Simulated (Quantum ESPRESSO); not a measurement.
# SiC (Moissanite 3C): pressure against volume, fitted and tested on a withheld row

System: SiC (Moissanite 3C), 1 Si and 1 C in the cell, space group F-43m. From the study “SiC (Moissanite 3C): the optical phonon under strain”.

Method: DFT PBE, scalar-relativistic, plane waves, PseudoDojo norm-conserving pseudopotentials (Quantum ESPRESSO 7.5). Settings shared by all rows: cutoff 90 Ry, 12×12×12 k-mesh, fixed occupations, SCF threshold 1.00e-12 Ry.

Each row is one run; the cell is scaled evenly and the fractional positions agree within 0.0002.

The table, with one value held back (times on 4 MPI ranks of Intel Xeon 6975P-C (Granite Rapids), shared host):

| volume (Å³/atom) | pressure (GPa) | time |
| --- | --- | --- |
| 9.8723 | 14.78 | 5.2 s |
| 10.187 | 6.85 | 5.1 s |
| 10.502 | 0.00 | 5.1 s |
| 10.818 | ? | 5.4 s |
| 11.133 | -10.99 | 7.9 s |

Q: Choose a law, fit it, and give the withheld pressure (volume = 10.818 Å³/atom).

**Law.** The bulk modulus is B = −dP/d ln V, and it changes with volume, so the pressure is fitted as a parabola in u = ln(V/10.502). In symbols, P = c0 + c1 u + c2 u², with pressure in GPa.

**Fit.** Least squares on 4 rows gives c0 = -0.011638, c1 = -212.885 and c2 = 424.468.

| volume (Å³/atom) | u | computed | fit | computed − fit |
| --- | --- | --- | --- | --- |
| 9.8723 | -0.061833 | 14.78 | 14.775 | 0.005 |
| 10.187 | -0.030453 | 6.85 | 6.865 | -0.015 |
| 10.502 | 0 | 0.00 | -0.012 | 0.012 |
| 11.133 | 0.058348 | -10.99 | -10.988 | -0.002 |

At V = 10.502, where u = 0, the slope gives B = −dP/d ln V = 213 GPa. The fit crosses zero pressure at u = -5.5e-5, V = 10.5 Å³/atom.

**Prediction.** At volume = 10.818 Å³/atom, u = 0.029646, so the law predicts -5.950 GPa. The computed value is -5.90 GPa, 0.050 above the prediction (0.8 % of it). The row lies between fitted rows, so this is an interpolation.

[Hosts, paths, dates, database ids (printed as entryN), source tags and the programs' standing remarks are cut or masked in the printed files.]
